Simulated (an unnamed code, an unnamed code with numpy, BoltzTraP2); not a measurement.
# CdS (Greenockite): gap and masses at several levels of theory

Wanted: gap, extrema and masses of CdS (Greenockite) under several levels of theory at one cell.

Main program and level: unnamed code; DFT PBE, scalar-relativistic, plane waves, PAW, in the first sound run; inputs show where later runs differ.

The database entry behind the starting cell differs from later determinations by our own check (about 0.35 % long), so it need not match the best structure at ambient conditions.

## Step 1: The structure

It takes space group P6_3mc (No. 186, hexagonal). The conventional cell has a = 4.150 Å, b = 4.150 Å, c = 6.737 Å, α = 90.00°, β = 90.00°, γ = 120.00°. Nearest to Cd lie 4 S at 2.53 to 2.54 Å. Nearest to S lie 4 Cd at 2.53 to 2.54 Å. Farther neighbours and most contacts between anions are not listed.

## Step 2: Run at the given cell

The cell keeps its given size, so that the results do not carry the functional's error in volume. The ions relax in it.

Input file input.yaml:

```yaml
crystal:
  lattice:
    - [4.15, 0.0, 0.0]
    - [-2.075, 3.594005, 0.0]
    - [0.0, 0.0, 6.737]
  atoms:
    - { symbol: Cd, position: [0.333333, 0.666667, 0.0] }
    - { symbol: Cd, position: [0.666667, 0.333333, 0.5] }
    - { symbol: S, position: [0.333333, 0.666667, 0.375] }
    - { symbol: S, position: [0.666667, 0.333333, 0.875] }
kpoints:
  mp_grid: { grid: [9, 9, 4] }
hamiltonian:
  xc: pbe
scf:
  occupations: { method: gaussian, width: 0.02 }
output:
  forces: true
  stress: true
  eigenvalues: true
  populations: true
relax:
  adjacent_minimum: "off"
  f_tol: 0.001
  max_steps: 60
```

Started as:

```sh
$ dft run input.yaml --threads 2 --pin off --max-ram 5120MiB --backend cpu --events-out ev --progress --plain --runs-dir out
```

Numbers of over 12 decimals in the logs are rounded to 6 here.

The program printed:

```text
[...]
atoms:
    - { symbol: Cd, position: [0.333333, 0.666667, -0.00103017] }
    - { symbol: Cd, position: [0.666667, 0.333333, 0.498970] }
    - { symbol: S, position: [0.333333, 0.666667, 0.376030] }
    - { symbol: S, position: [0.666667, 0.333333, 0.876030] }
--- Löwdin populations: 4 sites ---
  site symbol       q [e]
     0     Cd     18.7277
     1     Cd     18.7277
     2      S      7.0803
     3      S      7.0803
  spilling = 0.007387 (of n_electrons = 52.000000)
[key lines of the parts left out:]
SCF converged after 4 iterations
Free energy (F): -18315.639399 eV
Fermi energy:    7.329183 eV
P = ⅓ Tr σ = 2.0683 GPa (20.683 kbar)
```

Wall time 11 s (2 threads of Intel Xeon Platinum 8488C (Sapphire Rapids), shared host); peak memory 0.46 GiB.

The steps of the relaxation:

```tsv
step	energy less that of the first step (eV)	largest force component (eV/Å)
1	0.0000	0.0681
2	-0.0008	0.0269
3	-0.0009	0.0006
4	-0.0009	0.0006
```

The run keeps the 12 symmetry operations that it works with, so distortions that break them were not tested.

The relaxed structure:

```xyz
4
Lattice="4.1500 0.0000 0.0000 -2.0750 3.5940 0.0000 0.0000 0.0000 6.7370" Properties=species:S:1:pos:R:3 pbc="T T T"
Cd    0.0000    2.3960   -0.0069
Cd    2.0750    1.1980    3.3616
S     0.0000    2.3960    2.5333
S     2.0750    1.1980    5.9018
```

This step gave:

| Property | Result |
| --- | --- |
| free energy | -18315.6394 eV |
| pressure | 2.068 GPa |
| energy per atom | -4578.9098 eV |
| volume per atom | 25.12 Å³ |
| VBM k | 0, 0, 0 |
| CBM k | 0, 0, 0 |
| gap on the ground-state mesh | 1.200 eV |
| direct gap on the ground-state mesh | 1.200 eV |

The relaxation ends 0.2 meV an atom lower, with a largest force component of 6.3e-4 eV/Å.

## Step 3: Curvature at the band edges

The curvature is taken from levels at small steps around each extremum, in 13 directions and at two step lengths.

Input file input.yaml:

```yaml
crystal:
  lattice:
    - [4.1499997542, 0.0, 0.0]
    - [-2.0749998771, 3.5940052129, 0.0]
    - [0.0, 0.0, 6.737]
  atoms:
    - { symbol: Cd, position: [0.3333333333, 0.6666666667, -0.0010301667] }
    - { symbol: Cd, position: [0.6666666667, 0.3333333333, 0.4989698333] }
    - { symbol: S, position: [0.3333333333, 0.6666666667, 0.3760301667] }
    - { symbol: S, position: [0.6666666667, 0.3333333333, 0.8760301667] }
kpoints:
  mp_grid: { grid: [9, 9, 4] }
hamiltonian:
  xc: pbe
scf:
  occupations: { method: gaussian, width: 0.01 }
  n_extra_bands: 10
output:
  eigenvalues: true
  eigenstates:
    kpoints:
      - [0.0, 0.0, 0.0]
      - [0.005283944, -0.002641972, 0.0]
      - [0.0, 0.00457603, 0.0]
      - [0.0, 0.0, 0.008577815]
      - [0.003736312, 0.001367585, 0.0]
      - [0.003736312, -0.005103898, 0.0]
      - [0.003736312, -0.001868156, 0.006065431]
      - [0.003736312, -0.001868156, -0.006065431]
      [... 98 more points cut here ...]
checkpoint:
  read: start.run
  write: ck
  compress: false
  write_wavefunctions: false
  write_every: 100000
```

The program printed:

```text
Warning: checkpoint.read: basis.xc_grid differs: saved 2, current 1 (points along each axis for each point of the dense box; where the key is left out runs that use forces, runs that use the stress, dielectric runs by a finite field, finite-displacement phonons, runs of phonons.displacement_patterns under a GGA or a meta-GGA, phonons by method: dfpt, dielectric runs by the response, runs on support functions, runs on [...]
[...]
--- Band table (eV; the first three rows and the last of 36) ---
  k-point 0: bands = [... 22 lower, 5.9852, 6.6920, 6.7289, 6.7289, 7.9292, 9.5010, 13.1894, 13.1894, ... 6 higher]
  k-point 1: bands = [... 22 lower, 6.0881, 6.0881, 6.6134, 6.6134, 8.8104, 9.5770, 13.0252, 13.2574, ... 6 higher]
  k-point 2: bands = [... 22 lower, 6.3444, 6.3444, 6.3444, 6.3444, 9.5640, 9.5640, 12.8910, 12.8910, ... 6 higher]
  k-point 35: bands = [... 22 lower, 4.3443, 4.3443, 5.6403, 5.6403, 11.1229, 11.1229, 12.8436, 12.8436, ... 6 higher]
[key lines of the parts left out:]
SCF converged after 2 iterations
Free energy (F): -18315.639445 eV
Fermi energy:    7.329104 eV
```

Wall time 11 s (2 threads); peak memory 0.49 GiB; 22 s of CPU time.

This step gave:

* energy per atom: -4578.9099 eV
* gap: 1.200 eV
* least direct gap at the extrema: 1.200 eV

Principal masses from central differences at 0.008 and 0.03 1/Å; none where several bands meet, where no mass tensor could be fitted or where the gap at the point is too small for a parabola. Band extrema:

```tsv
band	point	k1	k2	k3	valleys in the zone	degeneracy	E - E_VBM (eV)	direct gap there (eV)	m1 (m_e)	m2 (m_e)	m3 (m_e)	DOS mass of one valley (m_e)	conductivity mass (m_e)	non-parabolicity (1/eV)
conduction	Γ	0	0	0	1	1	1.2	1.2	0.124	0.132	0.132	0.129	0.129	-
valence	Γ	0	0	0	1	2	0	1.2	-	-	-	-	-	-
```

The refined gap is 1.200 eV, within a few meV of the value on the ground-state mesh.

## Step 4: Ground state, PBE with spin–orbit coupling

This step: DFT PBE, spin-orbit coupling, plane waves, PAW (unnamed code).

input.yaml, the sections that differ from step 3:

```yaml
hamiltonian:
  xc: pbe
  pseudopotentials: { kind: paw_fr }
scf:
  occupations: { method: gaussian, width: 0.01 }
output:
  forces: true
  stress: true
  eigenvalues: true
  populations: true
magnetization:
  noncollinear: true
  spin_orbit: true
# crystal, kpoints: as in step 3
# checkpoint: removed
```

The program printed:

```text
[...]
non-collinear run that drives no moment, with spin-orbit: no starting moment large enough to seed its density (crystal.atoms[].spin), no starting occupations that ask for one, no magnetisation constraint and no magnetic field, so the semilocal B_xc is pinned to zero
Crystal: 4 atoms, lattice volume = 100.483 Å³
[...]
k-point 2: bands = [... 48 lower, 6.3637, 6.3637, 6.3637, 6.3637, 9.5625, 9.5625, 9.5625, 9.5625, ... 8 higher]
  k-point 35: bands = [... 48 lower, 5.6340, 5.6340, 5.6445, 5.6445, 11.0989, 11.0989, 11.1429, 11.1429, ... 8 higher]
--- Löwdin populations: 4 sites ---
  site symbol       q [e]
     0     Cd     18.7272
     1     Cd     18.7272
     2      S      7.0796
     3      S      7.0796
  spilling = 0.007432 (of n_electrons = 52.000000)
[key lines of the parts left out:]
SCF converged after 8 iterations
Magnetization: |M| = 0.0000 μB,  M = (+0.0000, +0.0000, +0.0000) μB
Free energy (F): -18321.027920 eV
Fermi energy:    7.337273 eV
P = ⅓ Tr σ = 2.0104 GPa (20.104 kbar)
```

Run time: 19 s. Hardware: 2 threads; peak memory 0.82 GiB.

This step gave:

```yaml
free_energy: -18321.0279 eV
pressure: 2.010 GPa
energy_per_atom: -4580.2570 eV
gap_on_the_ground_state_mesh: 1.186 eV
direct_gap_on_the_ground_state_mesh: 1.186 eV
```

Between step 3 and this run (PBE spin-orbit and other band count) the value for the gap on the ground-state mesh moves from 1.20 eV to 1.19 eV.

## Step 5: Curvature at the band edges, PBE with spin–orbit coupling

input.yaml, the sections that differ from step 4:

```yaml
scf:
  occupations: { method: gaussian, width: 0.01 }
  n_extra_bands: 20
output:
  eigenvalues: true
  eigenstates:
    kpoints:
      - [0.0, 0.0, 0.0]
      - [0.005283944, -0.002641972, 0.0]
      - [0.0, 0.00457603, 0.0]
      - [0.0, 0.0, 0.008577815]
      - [0.003736312, 0.001367585, 0.0]
      - [0.003736312, -0.005103898, 0.0]
      - [0.003736312, -0.001868156, 0.006065431]
      - [0.003736312, -0.001868156, -0.006065431]
      [... 98 more points cut here ...]
checkpoint:
  read: start.run
  write: ck
  compress: false
  write_wavefunctions: false
  write_every: 100000
# crystal, kpoints, hamiltonian, magnetization: as in step 4
```

The program printed:

```text
[...]
Crystal: 4 atoms, lattice volume = 100.483 Å³
Basis set: ecut = 420 eV, 1973 PW (Γ)
Bands: 72, of which v1, the nominal top of the filled ones, is band 52 counted from 1 (51 counted from 0)
Symmetry: 12 space group operations + 12 with time reversal
[...]
k-points: 36 of 324 (time reversal used)
[...]
k-point 0: bands = [... 48 lower, 6.7306, 6.7306, 6.7443, 6.7443, 7.9301, 7.9301, 9.5004, 9.5004, ... 16 higher]
  k-point 1: bands = [... 48 lower, 6.5984, 6.5984, 6.6304, 6.6304, 8.8104, 8.8104, 9.5758, 9.5758, ... 16 higher]
  k-point 2: bands = [... 48 lower, 6.3636, 6.3636, 6.3636, 6.3636, 9.5624, 9.5624, 9.5624, 9.5624, ... 16 higher]
  k-point 35: bands = [... 48 lower, 5.6339, 5.6339, 5.6444, 5.6444, 11.0989, 11.0989, 11.1428, 11.1428, ... 16 higher]
[key lines of the parts left out:]
SCF converged after 3 iterations
Magnetization: |M| = 0.0000 μB,  M = (+0.0000, +0.0000, +0.0000) μB
Free energy (F): -18321.027966 eV
Fermi energy:    7.337216 eV
```

The job ended after 68 s (2 threads; peak memory 1 GiB; 2.2 min of CPU time).

Numbers from this step:

```
free energy                     : -18321.0280 eV
gap                             : 1.186 eV
valence splittings              : 0.0138, 0.0655 eV below the top, at the valence-band maximum
least direct gap at the extrema : 1.186 eV
```

Principal masses from central differences at 0.008 and 0.03 1/Å; none where several bands meet, where no mass tensor could be fitted or where the gap at the point is too small for a parabola; none for the valence maximum, since another band lies close below it and the curvature changes within a few kT or between the two step lengths. Band extrema:

```tsv
band	point	k1	k2	k3	valleys in the zone	degeneracy	E - E_VBM (eV)	direct gap there (eV)	m1 (m_e)	m2 (m_e)	m3 (m_e)	DOS mass of one valley (m_e)	conductivity mass (m_e)	non-parabolicity (1/eV)
conduction	Γ	0	0	0	1	2	1.186	1.186	0.124	0.132	0.132	0.129	0.129	-
valence	Γ	0	0	0	1	2	0	1.186	-	-	-	-	-	-
```

The gap goes from 1.20 eV at the first level to 1.19 eV, with spin–orbit coupling as the only change.

## Step 6: Ground state, LDA

This step: DFT LDA, scalar-relativistic, plane waves, PAW (unnamed code).

input.yaml, the sections that differ from step 5:

```yaml
hamiltonian:
  xc: lda
scf:
  occupations: { method: gaussian, width: 0.01 }
output:
  forces: true
  stress: true
  eigenvalues: true
  populations: true
# crystal, kpoints: as in step 5
# magnetization: removed
# checkpoint: removed
```

The program printed:

```text
[...]
Crystal: 4 atoms, lattice volume = 100.483 Å³
Basis set: ecut = 420 eV, 1973 PW (Γ)
Bands: 32, of which v1, the nominal top of the filled ones, is band 26 counted from 1 (25 counted from 0)
Symmetry: 12 space group operations
[...]
k-points: 36 of 324 (time reversal used)
[...]
k-point 2: bands = [... 22 lower, 6.0522, 6.0522, 6.0522, 6.0522, 9.0438, 9.0438, 12.3884, 12.3884, ... 2 higher]
  k-point 35: bands = [... 22 lower, 3.9901, 3.9901, 5.3346, 5.3346, 10.6258, 10.6258, 12.3337, 12.3337, ... 2 higher]
--- Löwdin populations: 4 sites ---
  site symbol       q [e]
     0     Cd     18.7554
     1     Cd     18.7554
     2      S      7.0373
     3      S      7.0373
  spilling = 0.007973 (of n_electrons = 52.000000)
[key lines of the parts left out:]
SCF converged after 7 iterations
Free energy (F): -17977.241880 eV
Fermi energy:    6.904766 eV
P = ⅓ Tr σ = -3.1233 GPa (-31.233 kbar)
```

Run time: 3.7 s. Hardware: 2 threads; peak memory 0.43 GiB.

This step gave:

* free energy: -17977.2419 eV
* pressure: -3.123 GPa
* energy per atom: -4494.3105 eV
* gap on the ground-state mesh: 0.9159 eV
* direct gap on the ground-state mesh: 0.9159 eV

Between step 3 and this run (LDA and other band count) the value for the gap on the ground-state mesh moves from 1.20 eV to 0.916 eV.

## Step 7: Curvature at the band edges, LDA

The geometry of step 3 again, with the functional changed.

input.yaml, the sections that differ from step 6:

```yaml
scf:
  occupations: { method: gaussian, width: 0.01 }
  n_extra_bands: 10
output:
  eigenvalues: true
  eigenstates:
    kpoints:
      - [0.0, 0.0, 0.0]
      - [0.005283944, -0.002641972, 0.0]
      - [0.0, 0.00457603, 0.0]
      - [0.0, 0.0, 0.008577815]
      - [0.003736312, 0.001367585, 0.0]
      - [0.003736312, -0.005103898, 0.0]
      - [0.003736312, -0.001868156, 0.006065431]
      - [0.003736312, -0.001868156, -0.006065431]
      [... 98 more points cut here ...]
checkpoint:
  read: start.run
  write: ck
  compress: false
  write_wavefunctions: false
  write_every: 100000
# crystal, kpoints, hamiltonian: as in step 6
```

Total energies of two functionals don't compare.

The program printed:

```text
[...]
Crystal: 4 atoms, lattice volume = 100.483 Å³
Basis set: ecut = 420 eV, 1973 PW (Γ)
Bands: 36, of which v1, the nominal top of the filled ones, is band 26 counted from 1 (25 counted from 0)
[... 1 set-up line as in the run before ...]
[...]
k-points: 36 of 324 (time reversal used)
[...]
--- Band table (eV; the first three rows and the last of 36) ---
  k-point 0: bands = [... 22 lower, 5.6853, 6.4073, 6.4468, 6.4468, 7.3627, 8.9683, 12.7155, 12.7155, ... 6 higher]
  k-point 1: bands = [... 22 lower, 5.7902, 5.7902, 6.3280, 6.3280, 8.3055, 9.0455, 12.5349, 12.7882, ... 6 higher]
  k-point 2: bands = [... 22 lower, 6.0522, 6.0522, 6.0522, 6.0522, 9.0438, 9.0438, 12.3884, 12.3884, ... 6 higher]
  k-point 35: bands = [... 22 lower, 3.9901, 3.9901, 5.3346, 5.3346, 10.6258, 10.6258, 12.3337, 12.3337, ... 6 higher]
[key lines of the parts left out:]
SCF converged after 2 iterations
Free energy (F): -17977.241880 eV
Fermi energy:    6.904755 eV
```

Run time: 11 s. Hardware: 2 threads; peak memory 0.49 GiB; 21 s of CPU time.

This step gave:

```yaml
gap: 0.9159 eV
least_direct_gap_at_the_extrema: 0.9159 eV
```

Principal masses from central differences at 0.008 and 0.03 1/Å; none where several bands meet, where no mass tensor could be fitted or where the gap at the point is too small for a parabola. Band extrema:

```tsv
band	point	k1	k2	k3	valleys in the zone	degeneracy	E - E_VBM (eV)	direct gap there (eV)	m1 (m_e)	m2 (m_e)	m3 (m_e)	DOS mass of one valley (m_e)	conductivity mass (m_e)	non-parabolicity (1/eV)
conduction	Γ	0	0	0	1	1	0.9159	0.9159	0.0988	0.104	0.104	0.103	0.103	1
valence	Γ	0	0	0	1	2	0	0.9159	-	-	-	-	-	-
```

The gap goes from 1.20 eV at the first level to 0.92 eV.

## Step 8: The levels side by side

This step: a comparison of the levels above (unnamed code with numpy post-processing).

Conductivity masses. Electrons: from the curvature at the edge. Holes: thermal values at 300 K, over all valleys and branches. CPU times add up the ground-state, band and mass runs of each level on shared hosts; where the first level's ground state is a relaxation, they do not compare like with like.

```tsv
level	gap (eV)	VBM	CBM	electron conductivity mass (mₑ)	hole conductivity mass (mₑ)	CPU (s)
PBE, PAW	1.200	Γ	Γ	0.129	1.29	89
PBE, spin-orbit coupling, PAW	1.186	Γ	Γ	0.129	1.31	413
LDA, PAW	0.916	Γ	Γ	0.103	1.25	72
```

## Step 9: Outcome

| Quantity | Value |
| --- | --- |
| PBE, PAW | gap 1.20 eV, Γ to Γ, electron conductivity mass 0.129 mₑ |
| PBE, spin-orbit coupling, PAW | gap 1.19 eV, Γ to Γ, electron conductivity mass 0.129 mₑ |
| LDA, PAW | gap 0.92 eV, Γ to Γ, electron conductivity mass 0.103 mₑ |

What this shows: The electron mass follows the gap, from 0.10 to 0.13 mₑ, so it needs a level that gets the gap right. At the common cell the levels leave pressures from -3.1 to 2.1 GPa; each relaxed on its own would give another gap. Spin–orbit coupling changes the gap by -0.01 eV. The widest gap comes from a level without spin–orbit coupling, which acts on the edges that have heavy-atom p or d character. Every level here is semilocal, and such functionals tend to give gaps that are too small, so their spread is no measure of the error. All levels share one cell, so the differences come from the level of theory, with the cutoffs and files that go with it.

[Launcher and loader lines and one remark on files are left out of these logs.]

[Logs are printed without paths, hosts, clocks, repeated set-up lines and the standing remarks that a program may print on its own settings, such as how far it seeks lower states.]

[Hosts, paths, dates, database ids (printed as entryN), source tags and the programs' standing remarks are cut or masked in the printed files.]
